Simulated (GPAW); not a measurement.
## ScPt3: convergence and level of theory in optics

Settings are changed, step by step, from a base run on ScPt3.

Calculated with GPAW 26.7.0; DFT, LDA, plane-wave PAW (GPAW data sets), scalar-relativistic, RPA, optical limit.

**1. The structure**

The structure is cubic, space group Pm-3m (No. 221). Conventional cell: a = 3.958 Å, b = 3.958 Å, c = 3.958 Å, α = 90.00°, β = 90.00°, γ = 90.00°. Nearest to Pt lie 8 Pt at 2.80 Å and 4 Sc at 2.80 Å. Nearest to Sc lie 12 Pt at 2.80 Å. Farther neighbours are not listed.

**2. Ground state**

The self-consistent density comes first; it also tells whether there is a gap, which decides the occupations and the need for a Drude term.

This step: DFT, LDA, plane-wave PAW (GPAW data sets), scalar-relativistic, ground state (GPAW 26.7.0).

File gs.py:

```python
from ase import Atoms
from ase.dft.bandgap import bandgap
from gpaw import GPAW, PW, FermiDirac

atoms = Atoms(['Pt', 'Pt', 'Pt', 'Sc'],
              cell=[[3.95800000, 0.00000000, 0.00000000],
                    [0.00000000, 3.95800000, 0.00000000],
                    [0.00000000, 0.00000000, 3.95800000]],
              scaled_positions=[[0.50000000, 0.50000000, 0.00000000],
                                [0.50000000, 0.00000000, 0.50000000],
                                [0.00000000, 0.50000000, 0.50000000],
                                [0.00000000, 0.00000000, 0.00000000]],
              pbc=[True, True, True])
atoms.calc = GPAW(mode=PW(400), xc='LDA', kpts={'size': (6, 6, 6), 'gamma': True},
                  occupations=FermiDirac(0.05), maxiter=150, txt='gs.txt')
print('energy (eV)', atoms.get_potential_energy())
print('Fermi level (eV)', atoms.calc.get_fermi_level())
print('valence electrons', atoms.calc.get_number_of_electrons())
print('gap (eV)', bandgap(atoms.calc, output=None)[0])
print('direct gap (eV)', bandgap(atoms.calc, direct=True, output=None)[0])
atoms.calc.write('gs.gpw')
```

Started as:

```console
$ OMP_NUM_THREADS=1 python gs.py
```

Numbers of over 12 decimals in the logs are rounded to 6 here.

The log of the run:

```text
__  _  _
 | _ |_)|_||  |
 |__||  | ||/\| - 26.7.0

Versions:
  Python: 3.12.14
  ASE:    3.29.0
  Numpy:  2.5.5
  Scipy:  1.18.1
  Libxc:  7.0.0

Input parameters:
  mode=PW(ecut=400.0),
  kpts=MonkhorstPack(size=(6, 6, 6), gamma=True),
  maxiter=150,
  occupations=Occupations(name='fermi-dirac', width=0.05, fixmagmom=False),
  xc=XC(name='LDA')

Diagonalizing LCAO Hamiltonian
Converting LCAO to pw mode
   .---------.
[...]
|        ... |               |           |
|         17 |         5.068 |     2.000 |
|         18 |         5.068 |     2.000 |
[...]
|         32 |        14.158 |     0.000 |
|        ... |               |           |
|         39 |        23.657 |     0.000 |

No gap
No difference between direct/indirect transitions

--- standard output ---
energy (eV) -33.127864
Fermi level (eV) 10.754122
valence electrons 59.0
gap (eV) 0.0
direct gap (eV) 0.0
[key lines of the parts left out:]
Converged in 11 steps
Free energy:     -33.141418
dipole moment: (-24.326746, -24.326746, -24.326746)  # |e|*Ang
```

Run time: 33 s. Hardware: 1 thread of Arm Neoverse N1, shared host; peak memory 0.16 GiB.

Numbers from this step:

| Item | Value |
| --- | --- |
| energy | -33.13 eV |
| Fermi energy | 10.75 eV |
| electrons | 59 |

There are states at the Fermi level within the smearing, so the occupations stay smeared and the carriers get a Drude term.

**3. Bands for the response**

At the fixed density, many empty bands are solved on the mesh of the response, since the spectrum sums over them.

This step: DFT, LDA, plane-wave PAW (GPAW data sets), scalar-relativistic, bands at fixed density (GPAW 26.7.0).

File nscf.py:

```python
from ase.dft.bandgap import bandgap
from gpaw import GPAW, FermiDirac

calc = GPAW('gs.gpw').fixed_density(kpts={'size': (8, 8, 8), 'gamma': True}, nbands=56, convergence={'bands': 50},
                                    occupations=FermiDirac(0.05), txt='nscf.txt')
print('gap (eV)', bandgap(calc, output=None)[0])
print('direct gap (eV)', bandgap(calc, direct=True, output=None)[0])
calc.write('full.gpw', mode='all')
```

Started as:

```console
$ OMP_NUM_THREADS=1 python nscf.py
```

The log of the run:

```text
Diagonalizing LCAO Hamiltonian
Converting LCAO to pw mode
convergence criteria:
- Maximum integral of absolute [eigenst]ate change: 4e-08 eV^2 / valence electron
maximum number of iterations: 150

SCF iterations
|iter     |      energy | eigst |  dens |
|iter:   1||             | +1.95 |       |
|iter:   2||             | +1.59 |       |
|iter:   3||             | +1.10 |       |
[...]
|iter:  11||             | -5.74 |       |
|iter:  12||             | -6.71 |       |
|iter:  13||             | -7.69c|       |
SCF steps: 13
  __  _  _
 | _ |_)|_||  |
 |__||  | ||/\| - 26.7.0

Versions:
  Python: 3.12.14
  ASE:    3.29.0
  Numpy:  2.5.5
  Scipy:  1.18.1
  Libxc:  7.0.0

Input parameters:
  mode=PW(ecut=400.0),
  convergence={'bands': 50},
  gpts=array([20, 20, 20]),
  kpts=MonkhorstPack(size=(8, 8, 8), gamma=True),
  maxiter=150,
  nbands=56,
  occupations=Occupations(name='fermi-dirac', width=0.05, fixmagmom=False),
  parallel={},
  xc=XC(name='LDA')

--- standard output ---
gap (eV) 0.0
direct gap (eV) 0.0
```

Elapsed: 79 s, on 1 thread; peak memory 0.2 GiB.

**4. Dielectric function, RPA**

Transitions between filled and empty bands, summed over the zone, give the optical response, so mesh, band count and broadening shape it.

The induced potential is part of this response.

This step: DFT, LDA, plane-wave PAW (GPAW data sets), scalar-relativistic, RPA, optical limit (GPAW 26.7.0).

File df.py:

```python
from gpaw.response.df import DielectricFunction

df = DielectricFunction('full.gpw', frequencies={'type': 'nonlinear', 'domega0': 0.03, 'omega2': 8},
                        ecut=80,
                        eta=0.1,
                        nbands=50,
                        rate=0.1,
                        txt='df.txt')
for direction in ['x']:
    df.get_dielectric_function(xc='RPA', direction=direction, filename=f'df_{direction}.csv')
```

Started as:

```console
$ OMP_NUM_THREADS=1 python df.py
```

The log of the run:

```text
Using integrator: PointIntegrator
NonLinearFrequencyDescriptor(from 0.000 to 73.623 eV, 511 points)
Nonperiodic BCs:  [False False False]
Using integrator: PointIntegrator
NonLinearFrequencyDescriptor(from 0.000 to 73.623 eV, 511 points)
Nonperiodic BCs:  [False False False]
Using integrator: PointIntegrator

Calculating chi0 body with:
    Ground state adapter containing:
    Number of spins: 1
    Number of kpoints: 512
    Number of irreducible kpoints: 35
    Number of completely occupied states: 25
    Number of partially occupied states: 32

[...]
Integral kind: spectral function wings

Calculating drude chi0 with:
    Number of frequency points:511
    Plasma frequency decay rate: 0.1 eV

    Ground state adapter containing:
    Number of spins: 1
    Number of kpoints: 512
    Number of irreducible kpoints: 35
    Number of completely occupied states: 25
    Number of partially occupied states: 32

Symmetries of q_c:
    Direct symmetries (Uq -> q): 48
    Indirect symmetries (TUq -> q): 0
In total 48 allowed symmetries.

35 groups of equivalent kpoints. 93.1640625% reduction.

Integral kind: intraband
Plasma frequency:
[[6.53+0.j 0.  +0.j 0.  +0.j]
 [0.  +0.j 6.53+0.j 0.  +0.j]
 [0.  +0.j 0.  +0.j 6.53+0.j]]
```

It took 26 s on 1 thread; peak memory 0.46 GiB.

The Im ε, E ∥ x has structure finer than the step of the table below, so its rows give means over 0.5 eV, whole bins alone (the curve runs from 0.305 to 15.0 eV). Peaks (eV: height): 1.56: 25.5, 2.17: 38.4, 2.59: 32.3.

Sum at mesh points, not converged in k. The Im ε, E ∥ x by photon energy; means over each step:

| photon energy (eV) | Im ε, E ∥ x |
| --- | --- |
| 1.0 | 27.3 |
| 1.5 | 22.8 |
| 2.0 | 27.3 |
| 2.5 | 29.2 |
| 3.0 | 23.5 |
| 3.5 | 12.1 |
| 4.0 | 12.0 |
| 4.5 | 11.3 |
| 5.0 | 6.56 |
| 5.5 | 5.31 |
| 6.0 | 4.57 |
| 6.5 | 4.21 |
| 7.0 | 3.66 |
| 7.5 | 3.68 |
| 8.0 | 3.60 |
| 8.5 | 3.54 |
| 9.0 | 3.27 |
| 9.5 | 2.74 |
| 10.0 | 2.58 |
| 10.5 | 2.47 |
| 11.0 | 1.96 |
| 11.5 | 1.47 |
| 12.0 | 1.70 |
| 12.5 | 1.63 |
| 13.0 | 1.38 |
| 13.5 | 1.34 |
| 14.0 | 1.27 |
| 14.5 | 1.32 |

**5. ALDA kernel**

ALDA on top of RPA lets exchange and correlation respond too.

This step: DFT, LDA, plane-wave PAW (GPAW data sets), scalar-relativistic, linear-response TDDFT with the ALDA kernel, optical limit (GPAW 26.7.0).

Changes to df.py since step 4:

```diff
@@ -9,2 +9,2 @@
 for direction in ['x']:
-    df.get_dielectric_function(xc='RPA', direction=direction, filename=f'df_{direction}.csv')
+    df.get_dielectric_function(xc='ALDA', direction=direction, filename=f'df_{direction}.csv')
```

Started as:

```console
$ OMP_NUM_THREADS=1 python df.py
```

The log of the run:

```text
Using integrator: PointIntegrator
NonLinearFrequencyDescriptor(from 0.000 to 73.623 eV, 511 points)
Nonperiodic BCs:  [False False False]
Using integrator: PointIntegrator
NonLinearFrequencyDescriptor(from 0.000 to 73.623 eV, 511 points)
Nonperiodic BCs:  [False False False]
Using integrator: PointIntegrator

Calculating chi0 body with:
    Ground state adapter containing:
    Number of spins: 1
    Number of kpoints: 512
    Number of irreducible kpoints: 35
    Number of completely occupied states: 25
    Number of partially occupied states: 32

[...]
Integral kind: spectral function wings

Calculating drude chi0 with:
    Number of frequency points:511
    Plasma frequency decay rate: 0.1 eV

    Ground state adapter containing:
    Number of spins: 1
    Number of kpoints: 512
    Number of irreducible kpoints: 35
    Number of completely occupied states: 25
    Number of partially occupied states: 32

Symmetries of q_c:
    Direct symmetries (Uq -> q): 48
    Indirect symmetries (TUq -> q): 0
In total 48 allowed symmetries.

35 groups of equivalent kpoints. 93.1640625% reduction.

Integral kind: intraband
Plasma frequency:
[[6.53+0.j 0.  +0.j 0.  +0.j]
 [0.  +0.j 6.53+0.j 0.  +0.j]
 [0.  +0.j 0.  +0.j 6.53+0.j]]
```

Run time: 38 s. Hardware: 1 thread; peak memory 1.3 GiB.

The Im ε has structure finer than the step of the table below, so its rows give means over 0.5 eV, whole bins alone (the curve runs from 0.305 to 15.0 eV). Peaks (eV: height): base run 1.56: 25.5, 2.17: 38.4, 2.59: 32.3; ALDA kernel 1.56: 25.5, 2.17: 38.6, 2.59: 32.7, 4.29: 14.9.

The runs together. The Im ε by photon energy; means over each step:

| photon energy (eV) | base run | ALDA kernel |
| --- | --- | --- |
| 1.0 | 27.3 | 27.3 |
| 1.5 | 22.8 | 22.9 |
| 2.0 | 27.3 | 27.4 |
| 2.5 | 29.2 | 29.4 |
| 3.0 | 23.5 | 23.5 |
| 3.5 | 12.1 | 12.3 |
| 4.0 | 12.0 | 12.3 |
| 4.5 | 11.3 | 11.5 |
| 5.0 | 6.56 | 6.64 |
| 5.5 | 5.31 | 5.39 |
| 6.0 | 4.57 | 4.64 |
| 6.5 | 4.21 | 4.28 |
| 7.0 | 3.66 | 3.73 |
| 7.5 | 3.68 | 3.75 |
| 8.0 | 3.60 | 3.67 |
| 8.5 | 3.54 | 3.55 |
| 9.0 | 3.27 | 3.26 |
| 9.5 | 2.74 | 2.74 |
| 10.0 | 2.58 | 2.56 |
| 10.5 | 2.47 | 2.44 |
| 11.0 | 1.96 | 1.93 |
| 11.5 | 1.47 | 1.47 |
| 12.0 | 1.70 | 1.69 |
| 12.5 | 1.63 | 1.63 |
| 13.0 | 1.38 | 1.39 |
| 13.5 | 1.34 | 1.37 |
| 14.0 | 1.27 | 1.29 |
| 14.5 | 1.32 | 1.34 |

**6. Tetrahedron sum**

Another way to do the sum over the zone.

This step: DFT, LDA, plane-wave PAW (GPAW data sets), scalar-relativistic, RPA, optical limit (GPAW 26.7.0).

Changes to df.py since step 5:

```diff
@@ -6,2 +6,3 @@
                         nbands=50,
+                        integrationmode='tetrahedron integration',
                         rate=0.1,
@@ -9,2 +10,2 @@
 for direction in ['x']:
-    df.get_dielectric_function(xc='ALDA', direction=direction, filename=f'df_{direction}.csv')
+    df.get_dielectric_function(xc='RPA', direction=direction, filename=f'df_{direction}.csv')
```

Started as:

```console
$ OMP_NUM_THREADS=1 python df.py
```

The log of the run:

```text
Using integrator: TetrahedronIntegrator
NonLinearFrequencyDescriptor(from 0.000 to 73.623 eV, 511 points)
Nonperiodic BCs:  [False False False]
Using integrator: TetrahedronIntegrator
NonLinearFrequencyDescriptor(from 0.000 to 73.623 eV, 511 points)
Nonperiodic BCs:  [False False False]
Using integrator: TetrahedronIntegrator

Calculating chi0 body with:
    Ground state adapter containing:
    Number of spins: 1
    Number of kpoints: 512
    Number of irreducible kpoints: 35
    Number of completely occupied states: 25
    Number of partially occupied states: 32

[...]
In total 48 allowed symmetries.

35 groups of equivalent kpoints. 93.1640625% reduction.

Calculating drude chi0 with:
    Number of frequency points:511
    Plasma frequency decay rate: 0.1 eV

    Ground state adapter containing:
    Number of spins: 1
    Number of kpoints: 512
    Number of irreducible kpoints: 35
    Number of completely occupied states: 25
    Number of partially occupied states: 32

Symmetries of q_c:
    Direct symmetries (Uq -> q): 48
    Indirect symmetries (TUq -> q): 0
In total 48 allowed symmetries.

35 groups of equivalent kpoints. 93.1640625% reduction.

Plasma frequency:
[[5.52+0.j 0.  -0.j 0.  +0.j]
 [0.  +0.j 5.52+0.j 0.  +0.j]
 [0.  +0.j 0.  +0.j 5.52+0.j]]
```

Elapsed: 39 s, on 1 thread; peak memory 0.47 GiB.

The tetrahedron sum gives smoother curves; where it departs from the point sum, at least one of the two isn't converged on this mesh.

The Im ε has structure finer than the step of the table below, so its rows give means over 0.5 eV, whole bins alone (the curve runs from 0.305 to 15.0 eV). Peaks (eV: height): base run 1.56: 25.5, 2.17: 38.4, 2.59: 32.3; tetrahedron sum 2.17: 31.7.

The runs together. Table of Im ε by photon energy; means over each step:

| photon energy (eV) | base run | tetrahedron sum |
| --- | --- | --- |
| 1.0 | 27.3 | 26.0 |
| 1.5 | 22.8 | 22.7 |
| 2.0 | 27.3 | 27.9 |
| 2.5 | 29.2 | 30.8 |
| 3.0 | 23.5 | 22.7 |
| 3.5 | 12.1 | 12.2 |
| 4.0 | 12.0 | 13.1 |
| 4.5 | 11.3 | 11.1 |
| 5.0 | 6.56 | 6.79 |
| 5.5 | 5.31 | 5.21 |
| 6.0 | 4.57 | 4.75 |
| 6.5 | 4.21 | 4.08 |
| 7.0 | 3.66 | 3.80 |
| 7.5 | 3.68 | 3.64 |
| 8.0 | 3.60 | 3.36 |
| 8.5 | 3.54 | 3.33 |
| 9.0 | 3.27 | 3.30 |
| 9.5 | 2.74 | 3.05 |
| 10.0 | 2.58 | 2.53 |
| 10.5 | 2.47 | 2.33 |
| 11.0 | 1.96 | 1.98 |
| 11.5 | 1.47 | 1.69 |
| 12.0 | 1.70 | 1.60 |
| 12.5 | 1.63 | 1.57 |
| 13.0 | 1.38 | 1.41 |
| 13.5 | 1.34 | 1.30 |
| 14.0 | 1.27 | 1.31 |
| 14.5 | 1.32 | 1.33 |

**7. What came out**

The carriers' damping of 0.1 eV is typed, not computed; it shapes the response at the lowest energies. Spin-orbit coupling is left out although heavy atoms are present. In this version of GPAW the matrix elements of the optical limit are incomplete, which can lower ε − 1 by up to a tenth where first-row anions or d states rule, and shift it by more in d metals. GPAW's carrier term has the form −ωp²/(ω + i·rate)², which damps like twice the rate and fails at low energy, so the curves leave the lowest energies out. In the base run the sum runs over mesh points 0.20 Å⁻¹ apart with no interpolation, so peaks are partly noise of the mesh, and the Drude plasma energy, a sum over the Fermi surface, isn't converged.

[Machine, clock and banner lines and Python warnings are left out of the logs.]

[Logs are printed without paths, hosts, clocks, repeated set-up lines and the standing remarks that a program may print on its own settings, such as how far it seeks lower states.]

[Hosts, paths, dates, database ids (printed as entryN), source tags and the programs' standing remarks are cut or masked in the printed files.]
